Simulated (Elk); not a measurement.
# KTiS2: a list in the functional

Aim: see how far moments and order energies of KTiS2 move with the functional, and what each set costs.

Calculated with Elk 11.2.3 (patched build); several functionals; all-electron APW+lo, Dirac cores, scalar-relativistic bands.

## Step 1: The starting structure

Symmetry: R-3m, No. 166, trigonal system. Conventional cell: a = 3.663 Å, b = 3.663 Å, c = 21.891 Å, α = 90.00°, β = 90.00°, γ = 120.00°. Nearest to K lie 6 S at 3.10 Å. Nearest to Ti lie 6 S at 2.52 Å. Nearest to S lie 3 Ti at 2.52 Å and 3 K at 3.10 Å. Farther neighbours and most contacts between anions are not listed.

As a file:

```cif
data_structure
_symmetry_space_group_name_H-M 'P 1'
_symmetry_Int_Tables_number 1
_cell_length_a 7.5971
_cell_length_b 7.5971
_cell_length_c 7.5971
_cell_angle_alpha 27.897
_cell_angle_beta 27.897
_cell_angle_gamma 27.897
_cell_volume 84.77
loop_
_atom_site_label
_atom_site_type_symbol
_atom_site_fract_x
_atom_site_fract_y
_atom_site_fract_z
_atom_site_occupancy
K1 K 0.50000 0.50000 0.50000 1
Ti2 Ti 0.00000 0.00000 0.00000 1
S3 S 0.72947 0.72947 0.72947 1
S4 S 0.27053 0.27053 0.27053 1
```

The cell comes from a database of computed structures and need not be the stable phase.

## Step 2: Set 1 (LDA (Perdew-Wang)), start ferro +

Each set takes another functional on the same cell and mesh.

Moments are seeded by fields in the spheres (the last three columns under atoms), set against the wanted direction and reduced each loop.

The input, elk.in:

```
tasks
  0

xctype
  3

rgkmax
  7.0

nempty
  14

swidth
  0.002

reducebf
  0.6

epsengy
  1e-05

maxscl
  100

lmaxi
  3

spinpol
  .true.

sppath
  './'

avec
  3.46061378413 1.99798629970 13.78908614460
  -3.46061378413 1.99798629970 13.78908614460
  0.00000000000 -3.99597259960 13.78908614460

atoms
  3
  'K.in'
  1
  0.5000000000 0.5000000000 0.5000000000   0.000000 0.000000 0.000000
  'Ti.in'
  1
  0.0000000000 0.0000000000 0.0000000000   0.000000 0.000000 -0.150000
  'S.in'
  2
  0.7294740000 0.7294740000 0.7294740000   0.000000 0.000000 0.000000
  0.2705260000 0.2705260000 0.2705260000   0.000000 0.000000 0.000000

ngridk
  6 6 6

dft+u
  1 1
  2 2 0.143322 0.033074
```

The run is started by

```
$ OMP_NUM_THREADS=4 elk
```

The runs that follow: set 2 (PBE), start ferro +; set 3 (PBEsol), start ferro +; set 4 (revPBE), start ferro +; set 5 (Wu-Cohen GGA), start ferro +; set 6 (AM05), start ferro +; the sets together. Settings of the main run: 6×6×6 k-mesh, tasks 0, collinear spin, RK_max 7, nempty 14, swidth 0.002 Ha, reducebf 0.6, epsengy 1.00e-5 Ha, maxscl 100, lmaxi 3, spinpol on, seed field ([0.0, 0.0, 0.0], [0.0, 0.0, -0.15], [0.0, 0.0, 0.0], [0.0, 0.0, 0.0]), smearing width 0.0544228 eV, mesh matched on, starting moments 0 1 0 0 μB.

Before running: what should come out for the range of the moment in the table, first start?

For the first start the functionals give moments from 0.835 to 0.861 μB, so the functional hardly matters here; all use the same cell, so differences in their own lattice constants don't enter. Only the parallel start was run, so no other order was compared. With a GGA and lmaxo under 10 this build's totals carry angular errors that reach some ten meV an atom in oxides, so smaller differences are in doubt.

```
range of the moment in the table, first start : 0.835 to 0.861 μB
```

Under a U a part-filled d shell can order its orbitals; no such lower state was searched for, and the cell's symmetry can forbid it.

Wall times in the study that this comes from, which may hold more runs than are used here (Elk, KTiS2, 4 atoms, k-mesh 6×6×6), all on 4 threads of Arm Neoverse V1, shared host:

| level | wall time |
| --- | --- |
| LDA+U, LAPW, spin-polarised | 1.9 min |
| PBE+U, LAPW, spin-polarised | 2.5 min |
| PBEsol+U, LAPW, spin-polarised | 2.6 min |
| revPBE+U, LAPW, spin-polarised | 2.6 min |
| Wu-Cohen+U, LAPW, spin-polarised | 2.5 min |
| AM05+U, LAPW, spin-polarised | 3.2 min |

[Logs and program files are shortened in this print: banners, set-up blocks, solver, clock and traceback lines can be left out without a mark of their own.]

[Logs are printed without paths, hosts, clocks, repeated set-up lines and the standing remarks that a program may print on its own settings, such as how far it seeks lower states.]

[Hosts, paths, dates, database ids (printed as entryN), source tags and the programs' standing remarks are cut or masked in the printed files.]

[Where a cell is said to come from a database of computed structures, the database is the Materials Project.]
